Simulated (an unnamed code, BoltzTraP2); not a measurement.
**Strain and the band edges of CuI**

Aim: how do the band edges of CuI move and split under small strains? The cell was relaxed beforehand at this level; its volume lies 11.7 % under that of the starting entry.

Calculated with the unnamed code; DFT LDA, scalar-relativistic, plane waves, PAW.

## (1) Set-up

It takes space group P4/nmm (No. 129, tetragonal). The conventional cell has a = 3.956 Å, b = 3.956 Å, c = 6.188 Å, α = 90.00°, β = 90.00°, γ = 90.00°. Nearest to Cu lie 4 I at 2.59 Å and 4 Cu at 2.80 Å. Nearest to I lie 4 Cu at 2.59 Å. Farther neighbours and most contacts between anions are not listed.

Structure file:

```cif
data_structure
_symmetry_space_group_name_H-M 'P 1'
_symmetry_Int_Tables_number 1
_cell_length_a 3.9558
_cell_length_b 3.9558
_cell_length_c 6.1881
_cell_angle_alpha 90.000
_cell_angle_beta 90.000
_cell_angle_gamma 90.000
_cell_volume 96.83
loop_
_atom_site_label
_atom_site_type_symbol
_atom_site_fract_x
_atom_site_fract_y
_atom_site_fract_z
_atom_site_occupancy
Cu1 Cu 0.50000 0.50000 0.00000 1
Cu2 Cu 0.00000 0.00000 0.00000 1
I3 I 0.50000 0.00000 0.27081 1
I4 I 0.00000 0.50000 0.72919 1
```

## (2) Tighter thresholds

The runs that follow take small differences, which need a base closer to rest than an ordinary relaxation gives.

Input file input.yaml:

```yaml
crystal:
  lattice:
    - [3.9557948061, 0.0, 0.0]
    - [0.0, 3.9557948061, 0.0]
    - [0.0, 0.0, 6.1881115609]
  atoms:
    - { symbol: Cu, position: [0.5, 0.5, 0.0] }
    - { symbol: Cu, position: [0.0, 0.0, 0.0] }
    - { symbol: I, position: [0.5, 0.0, 0.2708112939] }
    - { symbol: I, position: [0.0, 0.5, 0.7291887061] }
kpoints:
  mp_grid: { grid: [8, 8, 6] }
hamiltonian:
  xc: lda
scf:
  occupations: { method: fixed }
output:
  forces: true
  stress: true
  eigenvalues: true
relax:
  adjacent_minimum: "off"
  f_tol: 0.001
  max_steps: 60
  cell: { stress_tol: 0.01 }
```

Started as:

```bash
$ dft run input.yaml --threads 2 --pin off --max-ram 5120MiB --backend cpu --events-out ev --progress --plain --runs-dir out
```

Numbers of over 12 decimals in the logs are rounded to 6 here.

The program printed:

```text
Engine: dft, aarch64-unknown-linux-gnu
Pseudopotentials: kind: paw
Pseudopotential: Cu, paw, valence charge 19, recommended cutoff 420 eV (normal), Cu.paw
Pseudopotential: I, paw, valence charge 17, recommended cutoff 420 eV (normal), I.paw
Functional definition: SPW92
  exchange = slater_x
  correlation = pw_c
Crystal: 4 atoms, lattice volume = 96.834 Å³
Basis set: ecut = 420 eV, 1909 PW (Γ)
[...]
F+E_penalty+E_count = -27823.56143372 eV   max|allowed force component| = 2.327e-4 eV/Å   (the final SCF, on the basis selected at the relaxed cell)
  cell:  # Å, volume = 96.7885 Å³
    - [3.957096, 0, 0.0]
    - [0, 3.957096, 0.0]
    - [0.0, 0.0, 6.181168]
  atoms:
    - { symbol: Cu, position: [0.5, 0.5, 0] }
    - { symbol: Cu, position: [0, 0, 0] }
    - { symbol: I, position: [0.5, 0, 0.271031] }
    - { symbol: I, position: [0, 0.5, 0.728969] }
[key lines of the parts left out:]
SCF converged after 7 iterations
Free energy (F): -27823.561434 eV
Fermi energy:    9.786402 eV
P = ⅓ Tr σ = -0.0008 GPa (-0.008 kbar)
```

The job ended after 42 s (2 threads of Arm Neoverse V2, shared host; peak memory 0.49 GiB; 83 s of CPU time).

Relaxation path:

```csv
step,energy less that of the first step (eV),largest force component (eV/Å),pressure (GPa),volume (Å³)
1,0.0000,0.0031,0.01,96.83
2,0.0000,0.0019,0.00,96.80
3,0.0000,0.0015,-0.01,96.80
4,0.0000,0.0002,0.00,96.79
5*,0.0000,0.0002,0.00,96.79
```

Relaxation steps marked * repeat the geometry before them on a plane-wave basis chosen anew for their cell, so energy and pressure can jump there.

The run keeps the 16 symmetry operations that it works with, so distortions that break them were not tested.

```csv
"conventional cell, symmetrised",before,after,change
a (Å),3.956,3.957,+0.0 %
b (Å),3.956,3.957,+0.0 %
c (Å),6.188,6.181,-0.1 %
volume (Å³/atom),24.21,24.20,-0.0 %
```

The relaxed structure:

```xyz
4
Lattice="3.9571 0.0000 0.0000 0.0000 3.9571 0.0000 0.0000 0.0000 6.1812" Properties=species:S:1:pos:R:3 pbc="T T T"
Cu    1.9785    1.9785    0.0000
Cu    0.0000    0.0000    0.0000
I     1.9785    0.0000    1.6753
I     0.0000    1.9785    4.5059
```

Numbers from this step:

| Item | Value |
| --- | --- |
| free energy | -27823.5614 eV |
| pressure | -7.90e-4 GPa |
| energy per atom | -6955.8904 eV |
| volume per atom | 24.20 Å³ |
| VBM k | 0, 0, 0 |
| CBM k | 0, 0, 0 |
| gap on the ground-state mesh | 1.481 eV |
| direct gap on the ground-state mesh | 1.481 eV |

The cell shrank by 0.0 % in volume.

## (3) Effective masses

The curvature is taken from levels at small steps around each extremum, in 13 directions and at two step lengths.

Input file input.yaml:

```yaml
crystal:
  lattice:
    - [3.9570956682, 0.0, 0.0]
    - [0.0, 3.9570956682, 0.0]
    - [0.0, 0.0, 6.1811684998]
  atoms:
    - { symbol: Cu, position: [0.5, 0.5, 0.0] }
    - { symbol: Cu, position: [0.0, 0.0, 0.0] }
    - { symbol: I, position: [0.5, 0.0, 0.2710310547] }
    - { symbol: I, position: [0.0, 0.5, 0.7289689453] }
kpoints:
  mp_grid: { grid: [8, 8, 6] }
hamiltonian:
  xc: lda
scf:
  occupations: { method: gaussian, width: 0.01 }
  n_extra_bands: 10
output:
  eigenvalues: true
  eigenstates:
    kpoints:
      - [0.0, 0.0, 0.0]
      - [0.005038331, 0.0, 0.0]
      - [0.0, 0.005038331, 0.0]
      - [0.0, 0.0, 0.007870108]
      - [0.003562638, 0.003562638, 0.0]
      - [0.003562638, -0.003562638, 0.0]
      - [0.003562638, 0.0, 0.005565007]
      - [0.003562638, 0.0, -0.005565007]
      [... 204 more points cut here ...]
checkpoint:
  read: start.run
  write: ck
  compress: false
  write_wavefunctions: false
  write_every: 100000
```

The program printed:

```text
[...]
Crystal: 4 atoms, lattice volume = 96.788 Å³
Basis set: ecut = 420 eV, 1909 PW (Γ)
Bands: 46, of which v1, the nominal top of the filled ones, is band 36 counted from 1 (35 counted from 0)
Symmetry: 16 space group operations
[...]
k-points: 60 of 384
[...]
--- Band table (eV; the first three rows and the last of 60) ---
  k-point 0: bands = [... 32 lower, 8.2948, 8.7098, 9.7864, 9.7864, 11.2670, 12.7710, 13.0303, 14.5221, ... 6 higher]
  k-point 1: bands = [... 32 lower, 8.2948, 8.4706, 9.6571, 9.6571, 11.7113, 12.8263, 13.1193, 14.5235, ... 6 higher]
  k-point 2: bands = [... 32 lower, 8.1396, 8.2948, 9.3933, 9.3933, 12.6053, 12.9801, 13.3255, 14.0522, ... 6 higher]
  k-point 59: bands = [... 32 lower, 7.6972, 7.6972, 8.5163, 8.5163, 13.8713, 13.8713, 14.0637, 14.0637, ... 6 higher]
[key lines of the parts left out:]
SCF converged after 3 iterations
Free energy (F): -27823.561434 eV
Fermi energy:    10.526727 eV
```

Wall time 27 s (2 threads); peak memory 0.64 GiB; 54 s of CPU time.

Numbers from this step:

```
gap                             : 1.481 eV
least direct gap at the extrema : 1.481 eV
```

Principal masses from central differences at 0.008 and 0.03 1/Å; none where several bands meet, where no mass tensor could be fitted or where the gap at the point is too small for a parabola. Band extrema:

```csv
band,point,k1,k2,k3,valleys in the zone,degeneracy,E - E_VBM (eV),direct gap there (eV),m1 (m_e),m2 (m_e),m3 (m_e),DOS mass of one valley (m_e),conductivity mass (m_e),non-parabolicity (1/eV)
conduction,Γ,0,0,0,1,1,1.481,1.481,0.17,0.17,0.214,0.184,0.183,-
conduction,"(0,0.46,-0.5)",0,0.4629,-0.5,4,1,1.994,2.542,0.285,0.449,0.639,0.434,0.411,-
conduction,M,-0.5,-0.5,0,1,2,2.256,3.674,-,-,-,-,-,-
valence,Γ,0,0,0,1,2,0,1.481,-,-,-,-,-,-
```

The refined gap is 1.481 eV, within a few meV of the value on the ground-state mesh. Spin–orbit coupling is left out, and with these heavy atoms it can move the edges and change the masses.

## (4) Strained cell: uniform, +0.5 %

Uniform scaling of the cell gives the volume potentials and the stiffness against it.

The cell differs from the one that the last finished run ended in (a 3.957 → 3.977 Å, b 3.957 → 3.977 Å, c 6.181 → 6.212 Å).

Input file input.yaml:

```yaml
crystal:
  lattice:
    - [3.9768811465, 0.0, 0.0]
    - [0.0, 3.9768811465, 0.0]
    - [0.0, 0.0, 6.2120743423]
  atoms:
    - { symbol: Cu, position: [0.5, 0.5, 0.0] }
    - { symbol: Cu, position: [0.0, 0.0, 0.0] }
    - { symbol: I, position: [0.5, 0.0, 0.2710310547] }
    - { symbol: I, position: [0.0, 0.5, 0.7289689453] }
kpoints:
  mp_grid: { grid: [6, 6, 4] }
hamiltonian:
  xc: lda
scf:
  occupations: { method: gaussian, width: 0.01 }
  n_extra_bands: 8
output:
  forces: true
  stress: true
  eigenvalues: true
  eigenstates:
    kpoints:
      - [0.0, 0.0, 0.0]
      - [0.0, -0.462885802, 0.5]
      - [-0.462885802, 0.0, 0.5]
      - [0.0, 0.0, 0.0]
  write_potential: true
  volumetric_format: npy
relax:
  adjacent_minimum: "off"
  f_tol: 0.002
  max_steps: 30
```

The program printed:

```text
[...]
k-point 29: bands = [... 32 lower, 7.4896, 7.4896, 8.2910, 8.2910, 13.6370, 13.6370, 13.8157, 13.8157, ... 4 higher]
--- Relaxed structure (4 steps of the walk, 4 accepted, 0 SCFs on fresh bases) ---
  F+E_penalty+E_count = -27823.55656418 eV   max|allowed force component| = 5.734e-4 eV/Å
  atoms:
    - { symbol: Cu, position: [0.500000, 0.500000, 0] }
    - { symbol: Cu, position: [0, 0, 0] }
    - { symbol: I, position: [0.500000, 0, 0.268389] }
    - { symbol: I, position: [0, 0.500000, 0.731611] }
[key lines of the parts left out:]
SCF converged after 4 iterations
Free energy (F): -27823.556564 eV
Fermi energy:    10.285396 eV
P = ⅓ Tr σ = -0.3461 GPa (-3.461 kbar)
```

The job ended after 17 s (2 threads; peak memory 0.42 GiB; 34 s of CPU time).

Step by step:

```csv
step,energy less that of the first step (eV),largest force component (eV/Å)
1,0.0000,0.1419
2,-0.0022,0.0384
3,-0.0023,0.0006
4,-0.0023,0.0006
```

Forces are held to the 16 operations that the run works with; a distortion that breaks them can't arise in this run.

The atoms that moved most (Å):

```csv
atom,dx,dy,dz,length
I4,0.000,0.000,0.016,0.016
I3,0.000,0.000,-0.016,0.016
```

The relaxed structure:

```xyz
4
Lattice="3.9769 0.0000 0.0000 0.0000 3.9769 0.0000 0.0000 0.0000 6.2121" Properties=species:S:1:pos:R:3 pbc="T T T"
Cu    1.9884    1.9884    0.0000
Cu    0.0000    0.0000    0.0000
I     1.9884    0.0000    1.6673
I     0.0000    1.9884    4.5448
```

From the run's Fermi level; bands 1 to 36 are filled. Levels at the listed points:

```csv
k1,k2,k3,band 34 (eV),band 35 (eV),band 36 (eV),band 37 (eV),band 38 (eV),band 39 (eV)
0,0,0,-1.758,-0.7414,-0.7414,0.7413,2.214,2.481
0,-0.4629,0.5,-1.652,-1.357,-1.272,1.29,1.404,4.257
-0.4629,0,0.5,-1.652,-1.357,-1.272,1.29,1.404,4.257
0,0,0,-1.758,-0.7414,-0.7414,0.7413,2.214,2.481
```

The pressure is -0.35 GPa.

## (5) Strained cell: uniform, -0.5 %

The same strain reversed: the difference of the two runs gives the linear term.

The cell differs from the one that the last finished run ended in (a 3.977 → 3.937 Å, b 3.977 → 3.937 Å, c 6.212 → 6.150 Å).

input.yaml: that of step 4 with these lines changed.

```diff
@@ -2,5 +2,5 @@
   lattice:
-    - [3.9768811465, 0.0, 0.0]
-    - [0.0, 3.9768811465, 0.0]
-    - [0.0, 0.0, 6.2120743423]
+    - [3.9373101898, 0.0, 0.0]
+    - [0.0, 3.9373101898, 0.0]
+    - [0.0, 0.0, 6.1502626573]
   atoms:
```

The program printed:

```text
[...]
Crystal: 4 atoms, lattice volume = 95.344 Å³
Basis set: ecut = 420 eV, 1877 PW (Γ)
Bands: 44, of which v1, the nominal top of the filled ones, is band 36 counted from 1 (35 counted from 0)
Symmetry: 16 space group operations
[...]
k-points: 30 of 144
[...]
k-point 29: bands = [... 32 lower, 7.9085, 7.9085, 8.7461, 8.7461, 14.1115, 14.1115, 14.3199, 14.3199, ... 4 higher]
--- Relaxed structure (4 steps of the walk, 4 accepted, 0 SCFs on fresh bases) ---
  F+E_penalty+E_count = -27823.55616756 eV   max|allowed force component| = 1.631e-4 eV/Å
  atoms:
    - { symbol: Cu, position: [0.5, 0.5, 0.0] }
    - { symbol: Cu, position: [0, 0, 0.0] }
    - { symbol: I, position: [0.5, 0, 0.273650] }
    - { symbol: I, position: [0, 0.5, 0.726350] }
[key lines of the parts left out:]
SCF converged after 4 iterations
Free energy (F): -27823.556168 eV
Fermi energy:    10.775513 eV
P = ⅓ Tr σ = 0.4250 GPa (4.250 kbar)
```

It took 17 s on 2 threads; peak memory 0.41 GiB; 33 s of CPU time.

Step by step:

```csv
step,energy less that of the first step (eV),largest force component (eV/Å)
1,0.0000,0.1516
2,-0.0023,0.0310
3,-0.0024,0.0002
4,-0.0024,0.0002
```

The run keeps the 16 symmetry operations that it works with, so distortions that break them were not tested.

The atoms that moved most (Å):

```csv
atom,dx,dy,dz,length
I4,0.000,0.000,-0.016,0.016
I3,0.000,0.000,0.016,0.016
```

The relaxed structure:

```xyz
4
Lattice="3.9373 0.0000 0.0000 0.0000 3.9373 0.0000 0.0000 0.0000 6.1503" Properties=species:S:1:pos:R:3 pbc="T T T"
Cu    1.9687    1.9687    0.0000
Cu    0.0000    0.0000    0.0000
I     1.9687    0.0000    1.6830
I     0.0000    1.9687    4.4672
```

From the run's Fermi level; bands 1 to 36 are filled. Levels at the listed points:

```csv
k1,k2,k3,band 34 (eV),band 35 (eV),band 36 (eV),band 37 (eV),band 38 (eV),band 39 (eV)
0,0,0,-1.877,-0.739,-0.739,0.739,2.27,2.524
0,-0.4629,0.5,-1.702,-1.383,-1.306,1.215,1.322,4.288
-0.4629,0,0.5,-1.702,-1.383,-1.306,1.215,1.322,4.288
0,0,0,-1.877,-0.739,-0.739,0.739,2.27,2.524
```

The pressure is 0.43 GPa.

First to last step the energy falls by 0.002 eV; the largest move, 0.016 Å, is that of I4 and 1 other atom alike.

## (6) Strained cell: along x, +0.5 %

A stretch along x gives the potentials and stresses for that axis.

The cell differs from the one that the last finished run ended in (a 3.937 → 3.977 Å, b 3.937 → 3.957 Å, c 6.150 → 6.181 Å).

input.yaml: that of step 5 with these lines changed.

```diff
@@ -2,5 +2,5 @@
   lattice:
-    - [3.9373101898, 0.0, 0.0]
-    - [0.0, 3.9373101898, 0.0]
-    - [0.0, 0.0, 6.1502626573]
+    - [3.9768811465, 0.0, 0.0]
+    - [0.0, 3.9570956682, 0.0]
+    - [0.0, 0.0, 6.1811684998]
   atoms:
```

The program printed:

```text
[...]
Crystal: 4 atoms, lattice volume = 97.272 Å³
Basis set: ecut = 420 eV, 1925 PW (Γ)
Bands: 44, of which v1, the nominal top of the filled ones, is band 36 counted from 1 (35 counted from 0)
Symmetry: 8 space group operations
[...]
k-points: 48 of 144
[...]
--- Relaxed structure (4 steps of the walk, 4 accepted, 0 SCFs on fresh bases) ---
  F+E_penalty+E_count = -27823.55765424 eV   max|allowed force component| = 3.038e-4 eV/Å
  atoms:
    - { symbol: Cu, position: [0.500000, 0.5, -0.00087823] }
    - { symbol: Cu, position: [0, 0, 0.00087823] }
    - { symbol: I, position: [0.500000, 0, 0.270305] }
    - { symbol: I, position: [0, 0.5, 0.729695] }
[key lines of the parts left out:]
SCF converged after 5 iterations
Free energy (F): -27823.557654 eV
Fermi energy:    10.449797 eV
P = ⅓ Tr σ = -0.1308 GPa (-1.308 kbar)
```

Run time: 27 s. Hardware: 2 threads; peak memory 0.46 GiB.

Relaxation path:

```csv
step,energy less that of the first step (eV),largest force component (eV/Å)
1,0.0000,0.0401
2,-0.0002,0.0108
3,-0.0003,0.0069
4,-0.0003,0.0003
```

The run keeps the 8 symmetry operations that it works with, so distortions that break them were not tested.

The relaxed structure:

```xyz
4
Lattice="3.9769 0.0000 0.0000 0.0000 3.9571 0.0000 0.0000 0.0000 6.1812" Properties=species:S:1:pos:R:3 pbc="T T T"
Cu    1.9884    1.9785   -0.0054
Cu    0.0000    0.0000    0.0054
I     1.9884    0.0000    1.6708
I     0.0000    1.9785    4.5104
```

From the run's Fermi level; bands 1 to 36 are filled. Levels at the listed points:

```csv
k1,k2,k3,band 34 (eV),band 35 (eV),band 36 (eV),band 37 (eV),band 38 (eV),band 39 (eV)
0,0,0,-1.795,-0.7512,-0.7364,0.7364,2.21,2.49
0,-0.4629,0.5,-1.663,-1.377,-1.295,1.255,1.368,4.242
-0.4629,0,0.5,-1.672,-1.365,-1.282,1.277,1.386,4.285
0,0,0,-1.795,-0.7512,-0.7364,0.7364,2.21,2.49
```

From the first step to the last the energy fell by 0.000 eV, and the largest move was 0.005 Å (Cu2 and 1 other atom alike).

## (7) Strained cell: along x, -0.5 %

The same strain reversed: the difference of the two runs gives the linear term.

The cell differs from the one that the last finished run ended in (a 3.977 → 3.937 Å).

input.yaml: that of step 6 with these lines changed.

```diff
@@ -2,3 +2,3 @@
   lattice:
-    - [3.9768811465, 0.0, 0.0]
+    - [3.9373101898, 0.0, 0.0]
     - [0.0, 3.9570956682, 0.0]
```

The program printed:

```text
[...]
Crystal: 4 atoms, lattice volume = 96.305 Å³
Basis set: ecut = 420 eV, 1885 PW (Γ)
Bands: 44, of which v1, the nominal top of the filled ones, is band 36 counted from 1 (35 counted from 0)
Symmetry: 8 space group operations
[...]
k-points: 48 of 144
[...]
k-point 47: bands = [... 32 lower, 7.7669, 7.7669, 8.5937, 8.5937, 13.9395, 13.9395, 14.1369, 14.1369, ... 4 higher]
--- Relaxed structure (4 steps of the walk, 4 accepted, 0 SCFs on fresh bases) ---
  F+E_penalty+E_count = -27823.55749265 eV   max|allowed force component| = 2.405e-4 eV/Å
  atoms:
    - { symbol: Cu, position: [0.5, 0.5, 0.000894652] }
    - { symbol: Cu, position: [0, 0.0, -0.000894652] }
    - { symbol: I, position: [0.5, 0.0, 0.271783] }
    - { symbol: I, position: [0, 0.5, 0.728217] }
[key lines of the parts left out:]
SCF converged after 5 iterations
Free energy (F): -27823.557493 eV
Fermi energy:    10.612597 eV
P = ⅓ Tr σ = 0.1666 GPa (1.666 kbar)
```

Wall time 28 s (2 threads); peak memory 0.45 GiB.

Relaxation path:

```csv
step,energy less that of the first step (eV),largest force component (eV/Å)
1,0.0000,0.0429
2,-0.0003,0.0116
3,-0.0003,0.0074
4,-0.0003,0.0002
```

The run keeps the 8 symmetry operations that it works with, so distortions that break them were not tested.

The relaxed structure:

```cif
data_structure
_symmetry_space_group_name_H-M 'P 1'
_symmetry_Int_Tables_number 1
_cell_length_a 3.9373
_cell_length_b 3.9571
_cell_length_c 6.1812
_cell_angle_alpha 90.000
_cell_angle_beta 90.000
_cell_angle_gamma 90.000
_cell_volume 96.30
loop_
_atom_site_label
_atom_site_type_symbol
_atom_site_fract_x
_atom_site_fract_y
_atom_site_fract_z
_atom_site_occupancy
Cu1 Cu 0.50000 0.50000 0.00089 1
Cu2 Cu 0.00000 0.00000 0.99911 1
I3 I 0.50000 0.00000 0.27178 1
I4 I 0.00000 0.50000 0.72822 1
```

From the run's Fermi level; bands 1 to 36 are filled. Levels at the listed points:

```csv
k1,k2,k3,band 34 (eV),band 35 (eV),band 36 (eV),band 37 (eV),band 38 (eV),band 39 (eV)
0,0,0,-1.847,-0.7512,-0.7357,0.7357,2.259,2.52
0,-0.4629,0.5,-1.697,-1.368,-1.288,1.243,1.351,4.298
-0.4629,0,0.5,-1.688,-1.381,-1.301,1.221,1.333,4.254
0,0,0,-1.847,-0.7512,-0.7357,0.7357,2.259,2.52
```

From the first step to the last the energy fell by 0.000 eV, and the largest move was 0.006 Å (Cu2 and 1 other atom alike).

## (8) Strained cell: along z, +0.5 %

A stretch along z gives the potentials and stresses for that axis.

The cell differs from the one that the last finished run ended in (a 3.937 → 3.957 Å, c 6.181 → 6.212 Å).

input.yaml: that of step 7 with these lines changed.

```diff
@@ -2,5 +2,5 @@
   lattice:
-    - [3.9373101898, 0.0, 0.0]
+    - [3.9570956682, 0.0, 0.0]
     - [0.0, 3.9570956682, 0.0]
-    - [0.0, 0.0, 6.1811684998]
+    - [0.0, 0.0, 6.2120743423]
   atoms:
```

The program printed:

```text
[...]
Crystal: 4 atoms, lattice volume = 97.272 Å³
Basis set: ecut = 420 eV, 1925 PW (Γ)
Bands: 44, of which v1, the nominal top of the filled ones, is band 36 counted from 1 (35 counted from 0)
Symmetry: 16 space group operations
[...]
k-points: 30 of 144
[...]
k-point 29: bands = [... 32 lower, 7.6269, 7.6269, 8.4433, 8.4433, 13.7707, 13.7707, 13.9581, 13.9581, ... 4 higher]
--- Relaxed structure (4 steps of the walk, 4 accepted, 0 SCFs on fresh bases) ---
  F+E_penalty+E_count = -27823.55791254 eV   max|allowed force component| = 1.437e-4 eV/Å
  atoms:
    - { symbol: Cu, position: [0.5, 0.5, 0] }
    - { symbol: Cu, position: [0, 0, 0] }
    - { symbol: I, position: [0.5, 0, 0.269897] }
    - { symbol: I, position: [0, 0.5, 0.730103] }
[key lines of the parts left out:]
SCF converged after 3 iterations
Free energy (F): -27823.557913 eV
Fermi energy:    10.445219 eV
P = ⅓ Tr σ = -0.0705 GPa (-0.705 kbar)
```

It took 17 s on 2 threads; peak memory 0.41 GiB; 33 s of CPU time.

(Continued in part 2 of 2.)

[Launcher and loader lines and one remark on files are left out of these logs.]

[Logs are printed without paths, hosts, clocks, repeated set-up lines and the standing remarks that a program may print on its own settings, such as how far it seeks lower states.]

[Hosts, paths, dates, database ids (printed as entryN), source tags and the programs' standing remarks are cut or masked in the printed files.]
